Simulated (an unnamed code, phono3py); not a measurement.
# CaO (Lime, Fm-3m): solver, mesh and scattering choices in phono3py

The second- and third-order constants of CaO (Lime) come from an earlier supercell run; what does phono3py make of them?

What experiment has found for this phase:
- thermal conductivity 27 W/m/K near room temperature (given in “Combining the AFLOW GIBBS and Elastic Libraries to efficiently and robustly screen thermo-mechanical properties of solids”, 2017, arXiv:1611.05714)
- thermal conductivity 27 W/m/K near room temperature (given in “Predicting the lattice thermal conductivity of solids by solving the Boltzmann transport equation: AFLOW - AAPL an automated, accurate and efficient framework”, 2017, arXiv:1611.05481)

Main program and level: the unnamed code and phono3py 4.10.0; DFT r2SCAN, scalar-relativistic, plane waves, PAW; PAW set soft_1, in the first sound run; inputs show where later runs differ.

Report form: the programs' logs are mostly left out.

**1. Starting point**

It takes space group Fm-3m (No. 225, cubic). The conventional cell has a = 4.795 Å, b = 4.795 Å, c = 4.795 Å, α = 90.00°, β = 90.00°, γ = 90.00°. Nearest to Ca lie 6 O at 2.40 Å. O has 6 Ca at 2.40 Å nearest. Farther neighbours and most contacts between anions are not listed.

**2. Where the constants come from**

Input file input.yaml:

```yaml
crystal:
  lattice:
    - [0.0, 2.3977190601, 2.3977190601]
    - [2.3977190601, 0.0, 2.3977190601]
    - [2.3977190601, 2.3977190601, 0.0]
  atoms:
    - { symbol: Ca, position: [0.0, 0.0, 0.0] }
    - { symbol: O, position: [0.5, 0.5, 0.5] }
kpoints:
  mp_grid: { grid: [12, 12, 12] }
hamiltonian:
  xc: r2scan
  pseudopotentials: { kind: paw, paw: { folder: soft_1 } }
scf:
  occupations: { method: fixed }
  lower_state_search: "off"
output:
  eigenvalues: true
phonons:
  method: fd
  dielectric: true
  qmesh: [6, 6, 6]
  temperatures: { t_max: 1000, t_step: 50 }
  qpath:
    path:
      - [[0.0, 0.0, 0.0], [0.5, 0.0, 0.5], [0.5, 0.25, 0.75], [0.375, 0.375, 0.75], [0.0, 0.0, 0.0], [0.5, 0.5, 0.5], [0.625, 0.25, 0.625], [0.5, 0.25, 0.75], [0.5, 0.5, 0.5], [0.375, 0.375, 0.75]]
      - [[0.625, 0.25, 0.625], [0.5, 0.0, 0.5]]
    npoints: 10
  third_order: { supercell: [3, 3, 3], pair_cutoff: 4.303 }
  lattice_thermal_conductivity:
    qmesh: [23, 23, 23]
    temperatures: [100.0, 150.0, 200.0, 300.0, 400.0, 500.0, 600.0, 800.0]
    isotope_mass_variance:
      - { species: Ca, variance: 0.0002976 }
      - { species: O, variance: 3.359e-05 }
    solution: relaxation_time
```

Launch:

```console
$ dft run input.yaml --threads 18 --pin off --max-ram 92160MiB --backend cuda --events-out ev --progress --plain --runs-dir out --max-vram 78GiB
```

The job ended after 14 min (1 × NVIDIA GB200 with 18 threads of Arm Neoverse V2, shared host; peak memory 3.6 GiB).

Numbers from this step:

| Quantity | Value |
| --- | --- |
| highest frequency | 565.1 cm⁻¹ |
| κ at 300 K (relaxation time) | 30.11 W/m/K |
| dipole term | run |
| third-order blocks | 686 |

**3. Relaxation-time solution**

The base run: each mode relaxes on its own with natural isotopes, and rates are split into normal and umklapp parts.

This step: DFT r2SCAN, scalar-relativistic, plane waves, PAW; PAW set soft_1; phono3py on the unnamed code's force constants (phono3py 4.10.0).

Input file phono3py.yaml:

```yaml
phono3py:
  version: "4.10.0"
  frequency_unit_conversion_factor: 15.633302
  symmetry_tolerance: 1.00000e-05

physical_unit:
  atomic_mass: "AMU"
  length: "angstrom"

space_group:
  type: "Fm-3m"
  number: 225
  Hall_symbol: "-F 4 2 3"

primitive_matrix:
- [  1.000000000000000,  0.000000000000000,  0.000000000000000 ]
- [  0.000000000000000,  1.000000000000000,  0.000000000000000 ]
- [  0.000000000000000,  0.000000000000000,  1.000000000000000 ]

supercell_matrix:
- [   3,   0,   0 ]
- [   0,   3,   0 ]
- [   0,   0,   3 ]

# [primitive_cell block left out]
unit_cell:
  lattice:
  - [     0.000000000000000,     2.397719060100000,     2.397719060100000 ] # a
  - [     2.397719060100000,     0.000000000000000,     2.397719060100000 ] # b
  - [     2.397719060100000,     2.397719060100000,     0.000000000000000 ] # c
  points:
  - symbol: Ca # 1
    coordinates: [  0.000000000000000,  0.000000000000000,  0.000000000000000 ]
    mass: 40.078000
    reduced_to: 1
  - symbol: O # 2
    coordinates: [  0.500000000000000,  0.500000000000000,  0.500000000000000 ]
    mass: 15.999000
    reduced_to: 2

# [supercell block left out]
phonon_supercell_matrix:
- [   6,   0,   0 ]
- [   0,   6,   0 ]
- [   0,   0,   6 ]

# [phonon_primitive_cell block left out]
# [phonon_supercell block left out]
nac:
  born_effective_charge:
  - # 1 (Ca)
    - [  2.326511265055114,  0.000000000000000,  0.000000000000000 ]
    - [  0.000000000000000,  2.326511265055115,  0.000000000000000 ]
    - [  0.000000000000000,  0.000000000000000,  2.326511265055115 ]
  - # 2 (O)
    - [ -2.326511265055114,  0.000000000000000,  0.000000000000000 ]
    - [  0.000000000000000, -2.326511265055115,  0.000000000000000 ]
    - [  0.000000000000000,  0.000000000000000, -2.326511265055115 ]
  dielectric_constant:
    - [  3.522235130276932,  0.000000000000000,  0.000000000000000 ]
    - [  0.000000000000000,  3.522235130276933,  0.000000000000000 ]
    - [  0.000000000000000,  0.000000000000000,  3.522235130276933 ]
  unit_conversion_factor: 14.399645
```

Launch:

```console
$ phono3py phono3py.yaml --mesh 23 23 23 --br --isotope --nu --ts 100 150 200 300 400 500 600 800
```

Wall time 77 s (8 threads); peak memory 0.14 GiB; 8.8 min of CPU time.

This step gave:

```yaml
kappa_at_300_k: 29.99 W/m/K
kappa_xx_yy_zz_at_300_k: 29.99, 29.99, 29.99 W/m/K
normal_share_of_three_phonon_scattering_at_300_k: 0.597
```

W/m/K. Kappa, by row:

| T (K) | xx | yy | zz | yz | xz | xy |
| --- | --- | --- | --- | --- | --- | --- |
| 100 | 117.4 | 117.4 | 117.4 | 0 | 0 | 0 |
| 150 | 64.85 | 64.85 | 64.85 | 0 | 0 | 0 |
| 200 | 46.17 | 46.17 | 46.17 | 0 | 0 | 0 |
| 300 | 29.99 | 29.99 | 29.99 | 0 | 0 | 0 |
| 400 | 22.4 | 22.4 | 22.4 | 0 | 0 | 0 |
| 500 | 17.93 | 17.93 | 17.93 | 0 | 0 | 0 |
| 600 | 14.96 | 14.96 | 14.96 | 0 | 0 | 0 |
| 800 | 11.25 | 11.25 | 11.25 | 0 | 0 | 0 |

The lattice thermal conductivity, xx by temperature:

| temperature (K) | lattice thermal conductivity, xx (W/m/K) |
| --- | --- |
| 100 | 117 |
| 150 | 64.8 |
| 200 | 46.2 |
| 300 | 30.0 |
| 400 | 22.4 |
| 500 | 17.9 |
| 600 | 15.0 |
| 800 | 11.2 |

Table of mean scattering rate at 300 K by frequency:

| frequency (THz) | normal (1/ps) | umklapp (1/ps) |
| --- | --- | --- |
| 0.35 | - | - |
| 1.06 | 0.0131 | 0.00157 |
| 1.77 | 0.0269 | 0.00986 |
| 2.47 | 0.0844 | 0.0279 |
| 3.18 | 0.164 | 0.0607 |
| 3.89 | 0.226 | 0.0986 |
| 4.59 | 0.206 | 0.109 |
| 5.30 | 0.212 | 0.15 |
| 6.01 | 0.152 | 0.135 |
| 6.72 | 0.117 | 0.112 |
| 7.42 | 0.117 | 0.122 |
| 8.13 | 0.131 | 0.111 |
| 8.84 | 0.371 | 0.162 |
| 9.54 | 0.288 | 0.189 |
| 10.25 | 0.237 | 0.194 |
| 10.96 | 0.163 | 0.211 |
| 11.66 | 0.227 | 0.37 |
| 12.37 | 0.403 | 0.665 |
| 13.08 | 0.86 | 0.853 |
| 13.78 | 1.92 | 1.29 |
| 14.49 | 3.72 | 2.6 |
| 15.20 | 3.84 | 2.93 |
| 15.90 | 2.27 | 1.71 |
| 16.61 | 1.4 | 0.636 |

The base value at 300 K is 30.0 W/(m K).

The lattice thermal conductivity, xx is 30.0 W/m/K at 300 K, going as T^-1.0 above 200 K.

**4. Two programs, one set of constants**

This step: DFT r2SCAN, scalar-relativistic, plane waves, PAW; PAW set soft_1 (unnamed code).

The unnamed code's figure includes its coherence part. Comparison, by row:

| T (K) | unnamed-code RTA (W/m/K) | phono3py RTA (W/m/K) | difference (%) |
| --- | --- | --- | --- |
| 100 | 117.5 | 117.4 | -0.09 |
| 150 | 64.9 | 64.85 | -0.08 |
| 200 | 46.25 | 46.17 | -0.17 |
| 300 | 30.11 | 29.99 | -0.4 |
| 400 | 22.56 | 22.4 | -0.71 |
| 500 | 18.1 | 17.93 | -0.94 |
| 600 | 15.16 | 14.96 | -1.32 |
| 800 | 11.48 | 11.25 | -2 |

**5. Without isotopes, third order supercell 3×3×3, supercell 6×6×6**

Leaving out the isotope term shows how much the natural mass disorder scatters.

This step: DFT r2SCAN, scalar-relativistic, plane waves, PAW; PAW set soft_1; phono3py on the unnamed code's force constants (phono3py 4.10.0).

phono3py.yaml is that of step 3.

Launch:

```console
$ phono3py phono3py.yaml --mesh 23 23 23 --br --ts 100 150 200 300 400 500 600 800
```

Run time: 66 s. Hardware: 8 threads; peak memory 0.14 GiB.

Numbers from this step:

* κ at 300 K: 31.78 W/m/K
* κ xx, yy, zz at 300 K: 31.78, 31.78, 31.78 W/m/K

W/m/K. Kappa, by row:

| T (K) | xx | yy | zz | yz | xz | xy |
| --- | --- | --- | --- | --- | --- | --- |
| 100 | 140.2 | 140.2 | 140.2 | 0 | 0 | 0 |
| 150 | 73.25 | 73.25 | 73.25 | 0 | 0 | 0 |
| 200 | 50.48 | 50.48 | 50.48 | 0 | 0 | 0 |
| 300 | 31.78 | 31.78 | 31.78 | 0 | 0 | 0 |
| 400 | 23.39 | 23.39 | 23.39 | 0 | 0 | 0 |
| 500 | 18.56 | 18.56 | 18.56 | 0 | 0 | 0 |
| 600 | 15.4 | 15.4 | 15.4 | 0 | 0 | 0 |
| 800 | 11.5 | 11.5 | 11.5 | 0 | 0 | 0 |

κ at 300 K goes from 30.0 in the base run to 31.8 W/(m K).

**6. Another q-mesh, third order supercell 3×3×3, supercell 6×6×6**

The q-mesh of the transport sums changes, with the same scattering terms.

phono3py.yaml is that of step 5.

Launch:

```console
$ phono3py phono3py.yaml --mesh 5 5 5 --br --isotope --ts 100 300 600
```

Run time: 2.9 s. Hardware: 8 threads; peak memory 0.14 GiB; 3 s of CPU time.

Numbers from this step:

```yaml
kappa_at_300_k: 26.27 W/m/K
kappa_xx_yy_zz_at_300_k: 26.27, 26.27, 26.27 W/m/K
```

W/m/K. Kappa, by row:

| T (K) | xx | yy | zz | yz | xz | xy |
| --- | --- | --- | --- | --- | --- | --- |
| 100 | 61.97 | 61.97 | 61.97 | 0 | 0 | 0 |
| 300 | 26.27 | 26.27 | 26.27 | 0 | 0 | 0 |
| 600 | 13.86 | 13.86 | 13.86 | 0 | 0 | 0 |

κ at 300 K goes from 30.0 in the base run to 26.3 W/(m K).

**7. Another q-mesh, third order supercell 3×3×3, supercell 6×6×6 (run 2)**

phono3py.yaml is that of step 6.

Launch:

```console
$ phono3py phono3py.yaml --mesh 7 7 7 --br --isotope --ts 100 300 600
```

Run time: 3 s. Hardware: 8 threads; peak memory 0.13 GiB; 3.5 s of CPU time.

This mesh is too coarse for the transport sums: κ at 300 K comes out at 24.8 against 30.0 W/(m K) in the base run.

**8. Another q-mesh, third order supercell 3×3×3, supercell 6×6×6 (run 3)**

phono3py.yaml is that of step 7.

Launch:

```console
$ phono3py phono3py.yaml --mesh 11 11 11 --br --isotope --ts 100 300 600
```

It took 4.2 s on 8 threads; peak memory 0.14 GiB.

W/m/K. Kappa, by row:

| T (K) | xx | yy | zz | yz | xz | xy |
| --- | --- | --- | --- | --- | --- | --- |
| 100 | 98.24 | 98.24 | 98.24 | 0 | 0 | 0 |
| 300 | 27.87 | 27.87 | 27.87 | 0 | 0 | 0 |
| 600 | 14.07 | 14.07 | 14.07 | 0 | 0 | 0 |

κ at 300 K goes from 30.0 in the base run to 27.9 W/(m K).

**9. Another q-mesh, third order supercell 3×3×3, supercell 6×6×6 (run 4)**

phono3py.yaml is that of step 8.

Launch:

```console
$ phono3py phono3py.yaml --mesh 15 15 15 --br --isotope --ts 100 300 600
```

It took 9.2 s on 8 threads; peak memory 0.14 GiB; 46 s of CPU time.

κ at 300 K goes from 30.0 in the base run to 29.5 W/(m K).

**10. Another q-mesh, third order supercell 3×3×3, supercell 6×6×6 (run 5)**

phono3py.yaml is that of step 9.

Launch:

```console
$ phono3py phono3py.yaml --mesh 21 21 21 --br --isotope --ts 100 300 600
```

Wall time 45 s (8 threads); peak memory 0.14 GiB.

κ at 300 K goes from 30.0 in the base run to 30.2 W/(m K).

**11. Another q-mesh, third order supercell 3×3×3, supercell 6×6×6 (run 6)**

phono3py.yaml is that of step 10.

Launch:

```console
$ phono3py phono3py.yaml --mesh 25 25 25 --br --isotope --ts 100 300 600
```

The job ended after 2 min (8 threads; peak memory 0.15 GiB).

W/m/K. Kappa, by row:

| T (K) | xx | yy | zz | yz | xz | xy |
| --- | --- | --- | --- | --- | --- | --- |
| 100 | 117.4 | 117.4 | 117.4 | 0 | 0 | 0 |
| 300 | 29.95 | 29.95 | 29.95 | 0 | 0 | 0 |
| 600 | 14.94 | 14.94 | 14.94 | 0 | 0 | 0 |

κ at 300 K goes from 30.0 in the base run to 29.9 W/(m K).

**12. Mesh convergence**

This step: DFT r2SCAN, scalar-relativistic, plane waves, PAW; PAW set soft_1 (phono3py 4.10.0).

Series, by row:

| mesh points along each axis | kappa at 100 K (W/m/K) | kappa at 300 K (W/m/K) | kappa at 600 K (W/m/K) | seconds |
| --- | --- | --- | --- | --- |
| 5 | 61.97 | 26.27 | 13.86 | 2.88 |
| 7 | 75.75 | 24.81 | 12.75 | 3.02 |
| 11 | 98.24 | 27.87 | 14.07 | 4.15 |
| 15 | 111 | 29.53 | 14.8 | 9.17 |
| 21 | 118.4 | 30.24 | 15.08 | 44.76 |
| 25 | 117.4 | 29.95 | 14.94 | 118.2 |

**13. Boundary scattering, third order supercell 3×3×3, supercell 6×6×6**

A boundary term v/L is added to each rate, a simple model of grains or a thin sample.

This step: DFT r2SCAN, scalar-relativistic, plane waves, PAW; PAW set soft_1; phono3py on the unnamed code's force constants (phono3py 4.10.0).

phono3py.yaml is that of step 11.

Launch:

```console
$ phono3py phono3py.yaml --mesh 23 23 23 --br --isotope --boundary-mfp 1 --ts 100 150 200 300 400 500 600 800
```

It took 73 s on 8 threads; peak memory 0.14 GiB; 8.8 min of CPU time.

This step gave:

```yaml
kappa_at_300_k: 26.02 W/m/K
kappa_xx_yy_zz_at_300_k: 26.02, 26.02, 26.02 W/m/K
```

W/m/K. Kappa, by row:

| T (K) | xx | yy | zz | yz | xz | xy |
| --- | --- | --- | --- | --- | --- | --- |
| 100 | 65.18 | 65.18 | 65.18 | 0 | 0 | 0 |
| 150 | 47.72 | 47.72 | 47.72 | 0 | 0 | 0 |
| 200 | 37.28 | 37.28 | 37.28 | 0 | 0 | 0 |
| 300 | 26.02 | 26.02 | 26.02 | 0 | 0 | 0 |
| 400 | 20.06 | 20.06 | 20.06 | 0 | 0 | 0 |
| 500 | 16.36 | 16.36 | 16.36 | 0 | 0 | 0 |
| 600 | 13.82 | 13.82 | 13.82 | 0 | 0 | 0 |
| 800 | 10.57 | 10.57 | 10.57 | 0 | 0 | 0 |

κ at 300 K goes from 30.0 in the base run to 26.0 W/(m K).

**14. Boundary scattering, third order supercell 3×3×3, supercell 6×6×6 (run 2)**

phono3py.yaml is that of step 13.

Launch:

```console
$ phono3py phono3py.yaml --mesh 23 23 23 --br --isotope --boundary-mfp 100 --ts 100 150 200 300 400 500 600 800
```

Run time: 72 s. Hardware: 8 threads; peak memory 0.14 GiB.

This step gave:

```
κ at 300 K            : 29.91 W/m/K
κ xx, yy, zz at 300 K : 29.91, 29.91, 29.91 W/m/K
```

W/m/K. Kappa, by row:

| T (K) | xx | yy | zz | yz | xz | xy |
| --- | --- | --- | --- | --- | --- | --- |
| 100 | 114.1 | 114.1 | 114.1 | 0 | 0 | 0 |
| 150 | 64.23 | 64.23 | 64.23 | 0 | 0 | 0 |
| 200 | 45.93 | 45.93 | 45.93 | 0 | 0 | 0 |
| 300 | 29.91 | 29.91 | 29.91 | 0 | 0 | 0 |
| 400 | 22.36 | 22.36 | 22.36 | 0 | 0 | 0 |
| 500 | 17.9 | 17.9 | 17.9 | 0 | 0 | 0 |
| 600 | 14.94 | 14.94 | 14.94 | 0 | 0 | 0 |
| 800 | 11.24 | 11.24 | 11.24 | 0 | 0 | 0 |

κ at 300 K goes from 30.0 in the base run to 29.9 W/(m K).

**15. Direct solution of the linearised equation, third order supercell 3×3×3, supercell 6×6×6**

Solving the linearised equation directly keeps the heat that normal processes pass on between modes; it is dearer, so the mesh may be smaller.

phono3py.yaml is that of step 14.

Launch:

```console
$ phono3py phono3py.yaml --mesh 19 19 19 --lbte --isotope --ts 100 300 600
```

Elapsed: 5.2 min, on 8 threads; peak memory 0.52 GiB.

This step gave:

| Item | Value |
| --- | --- |
| κ at 300 K | 31.72 W/m/K |
| κ xx, yy, zz at 300 K | 31.72, 31.72, 31.72 W/m/K |

W/m/K. Kappa, by row:

| T (K) | xx | yy | zz | yz | xz | xy | RTA mean |
| --- | --- | --- | --- | --- | --- | --- | --- |
| 100 | 125.1 | 125.1 | 125.1 | 0 | 0 | 0 | 117.7 |
| 300 | 31.72 | 31.72 | 31.72 | 0 | 0 | 0 | 30.23 |
| 600 | 15.79 | 15.79 | 15.79 | 0 | 0 | 0 | 15.08 |

On this mesh the direct solution gives 31.7 W/(m K) at 300 K; the base run used another mesh, so the two can't be set side by side.

Between step 3 and this run (q-mesh of the transport sums 19×19×19 and solver LBTE) the value for the κ at 300 K moves from 30.0 W/m/K to 31.7 W/m/K (+6 %).

**16. Adding coherences, third order supercell 3×3×3, supercell 6×6×6**

Close branches can carry heat by tunnelling between them, which the particle picture leaves out.

phono3py.yaml is that of step 15.

Launch:

```console
$ phono3py phono3py.yaml --mesh 23 23 23 --br --isotope --tt smm19 --ts 100 150 200 300 400 500 600 800
```

It took 72 s on 8 threads; peak memory 0.14 GiB; 8.7 min of CPU time.

This step gave:

```
κ at 300 K            : 30.11 W/m/K
κ xx, yy, zz at 300 K : 30.11, 30.11, 30.11 W/m/K
```

W/m/K. Kappa, by row:

| T (K) | xx | yy | zz | yz | xz | xy | intra mean | inter mean |
| --- | --- | --- | --- | --- | --- | --- | --- | --- |
| 100 | 117.5 | 117.5 | 117.5 | 0 | 0 | 0 | 117.4 | 0.02374 |
| 150 | 64.9 | 64.9 | 64.9 | 0 | 0 | 0 | 64.85 | 0.05414 |
| 200 | 46.26 | 46.26 | 46.26 | 0 | 0 | 0 | 46.17 | 0.08209 |
| 300 | 30.11 | 30.11 | 30.11 | 0 | 0 | 0 | 29.99 | 0.1239 |
| 400 | 22.56 | 22.56 | 22.56 | 0 | 0 | 0 | 22.4 | 0.154 |
| 500 | 18.11 | 18.11 | 18.11 | 0 | 0 | 0 | 17.93 | 0.1779 |
| 600 | 15.16 | 15.16 | 15.16 | 0 | 0 | 0 | 14.96 | 0.1984 |
| 800 | 11.49 | 11.49 | 11.49 | 0 | 0 | 0 | 11.25 | 0.2331 |

κ at 300 K goes from 30.0 in the base run to 30.1 W/(m K).

**17. Gaussian smearing, third order supercell 3×3×3, supercell 6×6×6**

A Gaussian replaces the tetrahedron method for energy conservation; its width must match the mesh.

phono3py.yaml is that of step 16.

Launch:

```console
$ phono3py phono3py.yaml --mesh 23 23 23 --br --isotope --sigma 0.03 --ts 100 300 600
```

Wall time 62 s (8 threads); peak memory 0.14 GiB.

This step gave:

| Item | Value |
| --- | --- |
| κ at 300 K | 29.95 W/m/K |
| κ xx, yy, zz at 300 K | 29.95, 29.95, 29.95 W/m/K |

W/m/K. Kappa, by row:

| T (K) | xx | yy | zz | yz | xz | xy |
| --- | --- | --- | --- | --- | --- | --- |
| 100 | 115.3 | 115.3 | 115.3 | 0 | 0 | 0 |
| 300 | 29.95 | 29.95 | 29.95 | 0 | 0 | 0 |
| 600 | 14.97 | 14.97 | 14.97 | 0 | 0 | 0 |

With a width of 0.03 THz κ at 300 K is 29.9 W/(m K), -0.1 % from the tetrahedron value.

**18. Gaussian smearing, third order supercell 3×3×3, supercell 6×6×6 (run 2)**

phono3py.yaml is that of step 17.

Launch:

```console
$ phono3py phono3py.yaml --mesh 23 23 23 --br --isotope --sigma 0.05 --ts 100 300 600
```

Wall time 62 s (8 threads); peak memory 0.14 GiB; 7.7 min of CPU time.

Numbers from this step:

```
κ at 300 K            : 29.91 W/m/K
κ xx, yy, zz at 300 K : 29.91, 29.91, 29.91 W/m/K
```

With a width of 0.05 THz κ at 300 K is 29.9 W/(m K), -0.3 % from the tetrahedron value.

**19. Two-phonon phase space, third order supercell 3×3×3, supercell 6×6×6**

The two-phonon density of states counts the channels open to a mode, without matrix elements.

phono3py.yaml is that of step 18.

Launch:

```console
$ phono3py phono3py.yaml --mesh 25 25 25 --jdos --gp 0 --num-freq-points 80
```

Run time: 2.9 s. Hardware: 8 threads; peak memory 0.14 GiB; 3.9 s of CPU time.

Table of joint density of states at Gamma by frequency; read off at these points:

| frequency (THz) | absorption class (1/THz) | decay class (1/THz) |
| --- | --- | --- |
| 0.0 | 0 | 0 |
| 0.9 | 5.27 | 0.00102 |
| 1.7 | 2.46 | 0.00569 |
| 2.6 | 4.69 | 0.0142 |
| 3.5 | 6.30 | 0.0261 |
| 3.9 | 6.12 | 0.0350 |
| 4.7 | 3.12 | 0.0540 |
| 5.6 | 1.92 | 0.0801 |
| 6.5 | 1.30 | 0.115 |
| 7.3 | 1.02 | 0.161 |
| 8.2 | 0.813 | 0.224 |
| 9.1 | 0.6 | 0.317 |
| 9.9 | 0.419 | 0.492 |
| 11.2 | 0.270 | 1.10 |
| 12.1 | 0.197 | 1.39 |
| 12.9 | 0.137 | 1.52 |
| 13.8 | 0.088 | 1.88 |
| 14.7 | 0.0501 | 2.76 |
| 15.5 | 0.0216 | 4.35 |
| 16.4 | 0 | 3.06 |
| 17.7 | 0 | 2.46 |
| 18.6 | 0 | 4.72 |
| 19.4 | 0 | 4.03 |
| 20.3 | 0 | 3.48 |
| 21.1 | 0 | 0.977 |
| 22.0 | 0 | 1.51 |
| 22.9 | 0 | 1.70 |
| 24.1 | 0 | 1.40 |
| 25.0 | 0 | 0.921 |
| 25.9 | 0 | 0.108 |
| 26.7 | 0 | 0.114 |
| 27.6 | 0 | 0.12 |
| 28.5 | 0 | 0.126 |
| 29.3 | 0 | 0.102 |
| 30.2 | 0 | 0.0831 |
| 31.5 | 0 | 0.0628 |
| 32.4 | 0 | 0.0508 |
| 33.2 | 0 | 0.0349 |
| 34.1 | 0 | 0 |

The most distinct maxima of the joint density of states at Gamma (absorption class) lie at 0.9 and 3.5 THz, the highest at 3.45 THz.

[end of part 1 of 2]

[Logs are printed without paths, hosts, clocks, repeated set-up lines and the standing remarks that a program may print on its own settings, such as how far it seeks lower states.]

[Hosts, paths, dates, database ids (printed as entryN), source tags and the programs' standing remarks are cut or masked in the printed files.]

[A step with changed settings may run another functional than the one named; its input shows which.]

[Pressures of single members of a volume series are the stress at the run's cutoff; with an incomplete basis they can lie off −dE/dV of the same runs, and they are not shown converged.]
